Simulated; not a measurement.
# Al2InN3 (Cmc2_1): the dielectric response by several routes, part 2 of 2

Aim: the electronic dielectric constant of Al2InN3 (Cmc2_1) by perturbation theory, a sum over states and the RPA step of G0W0.

Linear response on PBE, plane waves, PAW. Known limits of the many-body steps: not at the basis limit; no spin-orbit coupling.

So far. Step 2 (Response to a homogeneous field): One over ε∞ averages 0.18, somewhat under the quarter of exact exchange in PBE0. Step 3 (Independent-particle spectrum): The sum gives ε∞ = 5.64, 5.66 and 5.82 without local fields.

## Step 4: RPA screening from the G0W0 run

Now the one-shot GW correction: screening in the RPA, then the self-energy of the levels asked for. This step takes PAW set soft_1 files.

This step: G0W0 on PBE, plane waves, PAW; PAW set soft_1.

input.yaml reads:

```yaml
crystal:
  lattice:
    - [4.8800190524, -2.8055151375, 0.0]
    - [4.8800190524, 2.8055151375, 0.0]
    - [0.0, 0.0, 5.1994618]
  atoms:
    - { symbol: Al, position: [0.00854286, 0.33490025, 0.99162672] }
    - { symbol: Al, position: [0.66509975, 0.99145714, 0.99162672] }
    - { symbol: Al, position: [0.99145714, 0.66509975, 0.49162672] }
    - { symbol: Al, position: [0.33490025, 0.00854286, 0.49162672] }
    - { symbol: In, position: [0.32191553, 0.67808447, 0.98638376] }
    - { symbol: In, position: [0.67808447, 0.32191553, 0.48638376] }
    - { symbol: "N", position: [0.03698256, 0.33358057, 0.35579997] }
    - { symbol: "N", position: [0.66641943, 0.96301744, 0.35579997] }
    - { symbol: "N", position: [0.96301744, 0.66641943, 0.85579997] }
    - { symbol: "N", position: [0.33358057, 0.03698256, 0.85579997] }
    - { symbol: "N", position: [0.29809134, 0.70190866, 0.40676283] }
    - { symbol: "N", position: [0.70190866, 0.29809134, 0.90676283] }
kpoints:
  mp_grid: { grid: [6, 6, 4] }
hamiltonian:
  xc: pbe
  pseudopotentials: { kind: paw, paw: { folder: soft_1 } }
scf:
  occupations: { method: fixed }
gw:
  n_empty_bands: 780
  ecut_chi: 180.0
  qp_bands: [v4, c4]
  qp_kpoints: band_edges
  screening: { model: contour_deformation }
```

The run is started by

```
> dft run input.yaml --threads 2 --pin off --max-ram 92160MiB --backend cuda --events-out ev --progress --plain --runs-dir out --devices 1 --max-vram 13GiB
```

Numbers of over 12 decimals in the logs are rounded to 6 here.

What it wrote:

```text
GPUs: using 1 of 1 available (devices: 1).
[...]
GPU FFT provider: cuFFT
GPU libraries: cuBLAS 13.8.2, cuFFT 12.4.0, cuSOLVER 12.3.4
Crystal: 12 atoms, lattice volume = 142.371 Å³
Basis set: ecut = 420 eV, 2793 PW (Γ)
Bands: 46, of which v1, the nominal top of the filled ones, is band 34 counted from 1 (33 counted from 0)
Symmetry: 4 space group operations
[...]
k-points: 39 of 144 (time reversal used)
[...]
0    38     13.8778    -6.3869    -4.3128   -10.9988  0.8176    14.1779    14.1770  root
[...]
37    35     12.6729   -10.9615    -4.3134   -15.8537  0.7911    13.2552    13.2517  root
    37    36     12.6929    -8.9995    -4.2648   -13.7236  0.8083    13.1542    13.1522  root
    37    37     13.7216    -8.7145    -4.2607   -13.4322  0.8001    14.1810    14.1786  root
    37    38     14.2509    -7.8862    -4.5196   -12.8633  0.7997    14.7111    14.7085  root
[key lines of the parts left out:]
SCF converged after 9 iterations
Free energy (F): -15660.232440 eV
Fermi energy:    8.246112 eV
```

Wall time 6.2 min (1 × NVIDIA H100 80GB HBM3 (shared by 6 runs) with 2 threads of AMD EPYC 7R13 (Zen 3), shared host); peak memory 6.5 GiB.

Numbers from this step:

```
bands summed                                 : 814
RPA ε∞ on this mesh (eigenvalues)            : 5.077, 5.106, 5.337
plane waves in the screening matrix          : 767
G0W0 gap on the mesh                         : 3.519 eV
k of the valence top                         : 0, 0, 0
k of the conduction bottom                   : 0, 0, 0
starting gap on the mesh                     : 2.292 eV
least direct G0W0 gap on the computed points : 3.519 eV
```

The gap on the mesh goes from 2.29 eV to 3.52 eV, a correction of +1.23 eV. Between the two edge states, bare exchange in place of the xc potential would open the gap by 7.66 eV, and correlation takes back 6.43 eV.

Mean over the mesh in bins of 0.25 1/Å. Static inverse dielectric function, diagonal against length of q+G:

length of q+G (Å⁻¹), static inverse dielectric function, diagonal and a bar from the least value:
```
     0.33      0.218 
     0.52      0.248 #
     0.75      0.296 ###
     1.01      0.359 ######
     1.27      0.422 ########
     1.52      0.483 ##########
     1.76      0.540 #############
     2.00      0.594 ###############
     2.25      0.647 #################
     2.50      0.699 ###################
     2.76      0.743 #####################
     3.01      0.779 ######################
     3.26      0.809 #######################
     3.50      0.835 ########################
     3.75      0.859 #########################
     4.00      0.879 ##########################
     4.25      0.897 ###########################
     4.50      0.912 ###########################
     4.75      0.926 ############################
     5.00      0.938 ############################
     5.25      0.948 #############################
     5.50      0.957 #############################
     5.75      0.964 #############################
     6.00      0.970 #############################
     6.25      0.976 ##############################
     6.50      0.980 ##############################
     6.75      0.984 ##############################
```

## Step 5: The values together

Times are wall times on 1 × NVIDIA H100 80GB HBM3 (shared by 6 runs) with 2 threads of AMD EPYC 7R13 (Zen 3), shared host, good to a factor of about two.

```tsv
method	mesh	ε∞, low	middle	high	mean	time
perturbation theory (local fields and xc kernel)	6×6×4 (response on 512 points)	5.38	5.41	5.63	5.47	79 s
sum over states (no local fields)	6×6×4	5.64	5.66	5.82	5.70	59 s
RPA with local fields, on the GW mesh	6×6×4	5.08	5.11	5.34	5.17	6.2 min
```

## Step 6: Results

- perturbation theory (local fields and xc kernel): 5.38, 5.41, 5.63
- sum over states (no local fields): 5.64, 5.66, 5.82
- RPA with local fields, on the GW mesh: 5.08, 5.11, 5.34

Mean Born effective charge: Al1 2.55, In5 2.90, N7 -2.66, N11 -2.69 e. The most distinct maxima of the ε₂ (xx) lie at 5.8 and 11.3 eV, the highest at 5.8 eV. The loss function (xx) has its highest peak at 19.2 eV. The sum without local fields gives 5.70 in the mean against 5.47 by perturbation theory; local fields lower ε∞ and the xc kernel gives part of it back, though the sum also carries the error of its own mesh. The RPA values on the 6×6×4 mesh average 0.95 times those of perturbation theory (means 5.17 and 5.47). Without the xc kernel RPA should lie a little lower, as the mean does. PBE usually puts the gap too low, which tends to raise ε∞. Ions are clamped, so the lattice part of the static constant is not in these numbers.

[Paths, hosts, dates, memory and timing lines, banners, echoed tables and standing remarks are left out of the program output.]

[Logs are printed without paths, hosts, clocks, repeated set-up lines and the standing remarks that a program may print on its own settings, such as how far it seeks lower states.]

[Runs of the session that timed out or met a known fault of the program may be left out.]

[Cells called generated may have been cut or substituted from an entry of the Crystallography Open Database or the Materials Project.]

[Hosts, paths, dates, database ids (printed as entryN), source tags and the programs' standing remarks are cut or masked in the printed files.]
